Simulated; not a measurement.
**Hf_i (6-fold void) (+1) in a 96-atom cell of HfO2 (P2_1/c)**

One charge state (+1) of a self-interstitial in HfO2 (P2_1/c), run in a cell of 96 host atoms with 1 Hf put in.

Main program and level: unnamed code; plane-wave PAW DFT, r2SCAN; relaxation and single points of a defect supercell at fixed charge in a uniform background.

**1. Starting point**

The cell holds 97 atoms: 33 Hf and 64 O. Its edges and angles: a = 10.229 Å, b = 10.363 Å, c = 10.593 Å, α = 90.0°, β = 99.5°, γ = 90.0°. It derives from HfO2 (space group P2_1/c). Nearest the centre at fractional (0.435, 0.235, 0.483): Hf97 at 0.00 Å, O11 at 2.00 Å, Hf15 at 2.02 Å, O19 at 2.02 Å, O60 at 2.04 Å, O22 at 2.13 Å, O69 at 2.21 Å, O5 at 2.58 Å. The cell carries charge +1.

Known beforehand: the electronic dielectric constant, principal values (4.68, 5.06, 5.10), and the static one, principal values (15.30, 19.46, 21.76), computed on the host (DFPT, PBEsol, on the r2SCAN cell), and a cell off the functional's own equilibrium shifts the ionic part.

The cell's shortest repeat is 10.2 Å.

Spin is on, and the cell's moment is fixed at 1 μB.

**2. Geometry, r2SCAN**

Each atom starts 0.05 Å or so off its site in a random direction. Forces are taken at one point at (¼, ¼, ¼). The cell holds 1 electron fewer than the neutral one, with a uniform background that keeps it neutral on the whole. The electron count is odd, so at least one spin is unpaired; this run locks the moment at 1 μB.

qp1_M1.relax/input.yaml

```yaml
crystal:
  lattice:
    - [5.11472524, 0.0, 0.00439096]
    - [0.0, 5.18131434, 0.0]
    - [-0.8752188, 0.0, 5.22383757]
  atoms:
    - { symbol: Hf, position: [0.27617734, 0.45817284, 0.70826142] }
    - { symbol: Hf, position: [0.72382266, 0.95817284, 0.79173858] }
    - { symbol: Hf, position: [0.72382266, 0.54182716, 0.29173858] }
    - { symbol: Hf, position: [0.27617734, 0.04182716, 0.20826142] }
    - { symbol: O, position: [0.44799697, 0.74237157, 0.97842192] }
    - { symbol: O, position: [0.55200303, 0.24237157, 0.52157808] }
    - { symbol: O, position: [0.55200303, 0.25762843, 0.02157808] }
    - { symbol: O, position: [0.44799697, 0.75762843, 0.47842192] }
    - { symbol: O, position: [0.06994267, 0.33347536, 0.34426322] }
    - { symbol: O, position: [0.93005733, 0.83347536, 0.15573678] }
    - { symbol: O, position: [0.93005733, 0.66652464, 0.65573678] }
    - { symbol: O, position: [0.06994267, 0.16652464, 0.84426322] }
  supercell: [2, 2, 2]
  defects:
    - { interstitial: { symbol: Hf, position: [0.434648, 0.235182, 0.483403] } }
total_charge: 1
basis:
  ecutwfc: 500
  xc_grid: 2
hamiltonian:
  xc: r2scan
  pseudopotentials: { kind: paw, paw: { folder: soft_1 } }
kpoints:
  mp_grid: { grid: [1, 1, 1], shift: [0.25, 0.25, 0.25] }
magnetization:
  spin_polarized: true
  initial_magnetization: 1
  spin_locking: { lock_magnetization: hard }
scf:
  occupations: { method: fixed }
  max_iter: 100
output:
  forces: true
  charged_corrections:
    epsilon: [[5.04, 0.0, 0.14], [0.0, 5.06, 0.0], [0.14, 0.0, 4.74]]
    static_epsilon: [[21.35, 0.0, 1.58], [0.0, 19.46, 0.0], [1.58, 0.0, 15.71]]
relax:
  f_tol: 0.02
  max_steps: 80
  random_displacement: { amplitude: 0.05, seed: 8991 }
checkpoint:
  write: "../qp1_M1.relax.run"
  compress: false
  write_wavefunctions: true
  write_every: 100000
```

Command:

```console
dft run input.yaml --threads 32 --pin off --max-ram 56524MiB --backend cuda --events-out ev --progress --plain --runs-dir out --max-vram 78GiB
```

The program printed:

```text
[... repeated set-up lines and file paths are left out, and long positions are rounded to six places ...]
Warning: This run holds its total moment fixed (magnetization.spin_locking.lock_magnetization: hard) and mixes its density by anderson or broyden (scf.mixing.algorithm, typed or taken by auto). Slabs  [...]
Engine: dft, aarch64-unknown-linux-gnu
[...]
Pseudopotential: Hf, paw, valence charge 26, recommended cutoff 500 eV (meta_gga), soft_1/Hf.paw
Pseudopotential: O, paw, valence charge 6, recommended cutoff 500 eV (meta_gga), soft_1/O.paw
Functional definition: r2SCAN
[...]
Crystal: 97 atoms, lattice volume = 1107.655 Å³
Basis set: ecut = 500 eV, 28081 PW (Γ), exchange–correlation on 150×160×160 points (8 copies of the dense FFT grid, shifted against one another)
[...]
SCF iter   2: F=—  HF=-555809.206332 eV  |F-HF|=—  |Δ(HF+E_count)|=    2.56e1  Δρ=3.28e-2 (↑3.23e-2 ↓3.28e-2)  dr2=4.29e1  dr2_τ=1.30e0  dr2_m=1.56e-1  M=1.000 μB ∫|m|=1.261 μB  β_m=1.20  ethr=3.10e-3 [...]
[...]
SCF iter  14: F=-555805.331653 eV  HF=-555805.331648 eV  |F-HF|=4.72e-6  |Δ(HF+E_count)|=   1.08e-5  Δρ=1.27e-5 (↑1.27e-5 ↓1.17e-5)  dr2=6.25e-6  dr2_τ=7.62e-8  dr2_m=1.04e-7  M=1.000 μB ∫|m|=1.191 μB [...]
SCF 1 converged in 14 iterations: F = -555805.331653 eV  dr2 = 6.25e-6
[...]
relax step   1: F+E_penalty+E_count = -555805.33165316 eV  Δ(F+E_penalty+E_count) = +0.000e0 eV  max|allowed force component| = 1.771e1 eV/Å  Δτ_max = 0.0000 Å  (14 SCF iters, dr2 threshold 1.00e-5 eV [...]
[... the SCF cycles and remarks between the steps are left out from here to the last step ...]
relax step   9: F+E_penalty+E_count = -555814.30728954 eV  Δ(F+E_penalty+E_count) = -5.633e-3 eV  max|allowed force component| = 1.564e-2 eV/Å  Δτ_max = 0.0117 Å  (7 SCF iters, dr2 threshold 6.55e-6 e [...]
[...]
relax step  10: F+E_penalty+E_count = -555814.30728990 eV  Δ(F+E_penalty+E_count) = -3.562e-7 eV  max|allowed force component| = 1.545e-2 eV/Å  Δτ_max = 0.0000 Å  (4 SCF iters, accepted)
[...]
SCF converged after 2 iterations
[...]
```

Elapsed: 21 s, on 1 × NVIDIA GB200 with 32 threads of Arm Neoverse V2, shared host; peak memory 4.2 GiB; 67 s of CPU time.

The steps of the relaxation:

```csv
step,energy less that of the first step (eV),largest force component (eV/Å)
1,0.0000,17.7108
2,-5.6591,4.0846
3,-8.3544,1.6753
4,-8.8391,0.6353
5,-8.9101,0.8268
6,-8.9546,0.5066
7,-8.9681,0.2326
8,-8.9700,0.1762
9,-8.9756,0.0156
10,-8.9756,0.0155
```

The atoms that moved most (Å, from the sites as typed, ahead of the random displacement, the mean shift of all atoms taken out):

```csv
atom,dx,dy,dz,length
O6,0.219,0.198,0.298,0.420
Hf15,-0.215,-0.003,0.309,0.376
O11,0.144,0.230,-0.096,0.288
O60,0.089,-0.171,-0.099,0.217
O20,-0.146,0.090,0.123,0.211
Hf97,0.055,-0.028,-0.180,0.190
Hf49,0.154,0.021,-0.100,0.185
O19,0.011,-0.126,0.118,0.173
```

The largest force component ends at 0.0155 eV/Å, within the tolerance of 0.02 eV/Å. The energy fell by 8.98 eV, counted from the randomly displaced start.

Neighbours of Hf97 at the end:

```csv
atom,distance (Å)
O11,2.110
O60,2.150
O22,2.163
O19,2.173
O69,2.240
O6,2.340
O5,2.503
Hf15,2.573
```

**3. Single point on the relaxed structure**

Defect states can disperse in a cell of this size, so the energy is taken again at a 2×2×2 shifted mesh, on the relaxed structure. This run also reports how far each state near the gap is spread, and the spin density at the nuclei.

The sampling is now a 2×2×2 shifted mesh.

qp1_M1.point/input.yaml

```yaml
crystal:
  checkpoint: "../qp1_M1.relax.run"
  host: checkpoint
total_charge: 1
basis:
  ecutwfc: 500
  xc_grid: 2
hamiltonian:
  xc: r2scan
  pseudopotentials: { kind: paw, paw: { folder: soft_1 } }
kpoints:
  mp_grid: { grid: [2, 2, 2], shift: [0.5, 0.5, 0.5] }
magnetization:
  spin_polarized: true
  initial_magnetization: 1
  spin_locking: { lock_magnetization: hard }
scf:
  occupations: { method: fermi_dirac, width: 0.01 }
  max_iter: 100
output:
  forces: true
  eigenvalues: true
  charged_corrections:
    epsilon: [[5.04, 0.0, 0.14], [0.0, 5.06, 0.0], [0.14, 0.0, 4.74]]
    static_epsilon: [[21.35, 0.0, 1.58], [0.0, 19.46, 0.0], [1.58, 0.0, 15.71]]
    defect_position: [0.434648, 0.235182, 0.483403]
  eigenstates: { localisation: true }
  populations: true
  efg: {}
checkpoint:
  read: "../qp1_M1.relax.run"
  write: "../qp1_M1.point.run"
  compress: false
  write_wavefunctions: false
  write_every: 100000
```

The program printed:

```text
[...]
crystal.checkpoint: the structure is that of <dir>, a `relax` run, at its step 10: its result, under r2scan at a charge of 1 e; 97 atoms read, 0 with a starting moment; crystal.structure_sha256 for th [...]
Hf: output.efg is read without spin–orbit coupling, which moves field gradients at and beside such atoms by some per cent and up to a factor of two; PAW files take it under magnetization.noncollinear  [...]
[...]
Crystal: 97 atoms, lattice volume = 1107.655 Å³
Basis set: ecut = 500 eV, 28081 PW (Γ), exchange–correlation on 150×160×160 points (8 copies of the dense FFT grid, shifted against one another)
[...]
k-points: 4 of 8 (time reversal used)
[...]
SCF iter   1: F=—  HF=-555814.293597 eV  |F-HF|=—  |Δ(HF+E_count)|=         —  Δρ=3.27e-5 (↑3.27e-5 ↓2.63e-5)  dr2=2.86e-5  dr2_τ=4.72e-7  dr2_m=1.52e-6  M=1.000 μB ∫|m|=1.121 μB  β_m=1.20  ethr=2.95e [...]
[...]
SCF 1 converged in 6 iterations: F = -555814.300711 eV  dr2 = 4.21e-8
[...]
SCF converged after 6 iterations
[...]
--- Löwdin populations: 97 sites ---
[...]
spilling = 0.002655 (of n_electrons = 1241.000000)
[...]
```

Run time: 16 s. Hardware: 1 × NVIDIA GB200 with 32 threads; peak memory 5.2 GiB.

Under r2SCAN at a 2×2×2 shifted mesh the largest force component on this structure is 0.02 eV/Å.

From eigenstates.tsv, first k-point; energies on the run's zero. The participation number counts the atoms that a state is spread over, of 97; bands count from 0.

```csv
spin,band,energy (eV),occupation,participation,largest share on,share
down,614,12.535,1.00,42.0,O47,0.06
down,615,12.598,1.00,54.5,O70,0.04
down,616,12.639,1.00,34.4,O84,0.07
down,617,12.818,1.00,31.8,O96,0.06
down,618,12.846,1.00,35.5,O70,0.05
down,619,16.469,1.00,8.0,Hf97,0.29
down,620,17.418,0.00,17.8,Hf97,0.17
down,621,17.848,0.00,58.5,Hf27,0.04
down,622,17.907,0.00,54.9,Hf40,0.06
down,623,18.001,0.00,54.0,Hf1,0.04
down,624,18.092,0.00,54.5,Hf26,0.06
up,615,12.594,1.00,54.4,O70,0.04
up,616,12.636,1.00,34.6,O84,0.07
up,617,12.816,1.00,30.6,O96,0.07
up,618,12.845,1.00,34.6,O21,0.05
up,619,16.165,1.00,7.1,Hf97,0.28
up,620,16.494,1.00,7.4,Hf97,0.31
up,621,17.812,0.00,52.2,Hf15,0.05
up,622,17.834,0.00,59.4,Hf27,0.04
up,623,17.936,0.00,52.2,Hf26,0.05
up,624,18.062,0.00,56.5,Hf1,0.06
up,625,18.110,0.00,57.3,Hf27,0.05
```

Under r2SCAN at the first k-point of a 2×2×2 shifted mesh, the highest filled state is spin up, spread over 7 of 97 atoms, and the lowest empty one, 0.92 eV above it, is spin down, spread over 18 of 97 atoms.

The largest moments in the atoms' spheres: Hf97 0.14, Hf49 0.10, Hf15 0.02, O53 0.02, O60 0.02, O67 0.01 μB.

Contact couplings A = (2/3) μ0 ge μB gN μN ρs / (2S h), for each element's most abundant magnetic isotope:

```csv
atom,isotope,distance from the centre (Å),contact spin density (e/Å³),A (MHz)
Hf97,177Hf,0.18,6.14,165.0
Hf49,177Hf,2.85,2.62,70.3
O53,17O,3.36,0.206,-18.5
O5,17O,2.43,0.175,-15.7
Hf50,177Hf,5.29,0.491,13.2
Hf74,177Hf,5.32,0.292,7.8
Hf64,177Hf,3.19,-0.288,-7.7
O19,17O,2.10,0.0814,-7.3
O69,17O,2.11,0.0701,-6.3
Hf15,177Hf,2.39,-0.234,-6.3
```

From the caveats of place-levels on the r2SCAN run of this state at a 2×2×2 shifted mesh, each cut to its opening words:

- charge +1 (1 μB): it parts from the run at its places by a charge that spreads by about 1.9 Å along one vector (1.7 Å or more is wide), by the spins about the atoms, where the [...]
- charge +1 (1 μB): flagged: stability check not made

**4. What came out**

| Item | Value |
| --- | --- |
| charge | +1 |
| total moment | 1.00 μB, locked in the input |
| energy gained in the first finished relaxation of this state as set up | 8.98 eV, from the start as set up |
| largest displacement from the places given at the start | 0.42 Å |
| neighbours of Hf97 | O 2.11, O 2.15, O 2.16, O 2.17, O 2.24, O 2.34 Å |
| correction by place-levels, image charge and alignment (r2SCAN) | 0.49 eV |
| highest filled state at the first k-point | spin up, spread over 7 of 97 atoms |
| lowest empty state at the first k-point | 0.92 eV above it, spin down, spread over 18 of 97 atoms |
| largest contact hyperfine coupling | 165 MHz (177Hf, Hf97) |

In words: At charge +1 the cell relaxes by 8.98 eV from its start (a figure that depends in part on that start) in its first finished relaxation; after the last one (r2SCAN) atoms stand up to 0.42 Å from the places given at the start; at the first k-point the highest filled state is spread over 7 of 97 atoms and the lowest empty one lies 0.92 eV above it. place-levels (r2SCAN) holds charge +1 at 1 μB, and puts (+2/+1) at 3.54 eV and (+1/0) at 3.95 eV above the valence top, with a gap of 4.60 eV. The energy fell by 8.976 eV from the randomly displaced start; against the sites as typed, O6 ends farthest off, by 0.42 Å, once the mean shift is taken out. Against a neutral run at the same places, place-levels reads the difference in charge as wide (1.86 Å where it is widest against the cell, wide from 1.75 Å); the carrier so read can be that of either run. Keep in mind: r2SCAN makes the gap too small and tends to spread out bound carriers; spin–orbit coupling, which can matter with heavy atoms, is left out.

[Logs are printed without paths, hosts, clocks, repeated set-up lines and the standing remarks that a program may print on its own settings, such as how far it seeks lower states.]

[Hosts, paths, dates, database ids (printed as entryN), source tags and the programs' standing remarks are cut or masked in the printed files.]

[A defect's name tells the site on which it was built; relaxed atoms can leave that site.]

[For some hosts the program warned that the k-mesh of the response run may be too coarse for force constants and the static dielectric constant; such warnings are not shown here.]
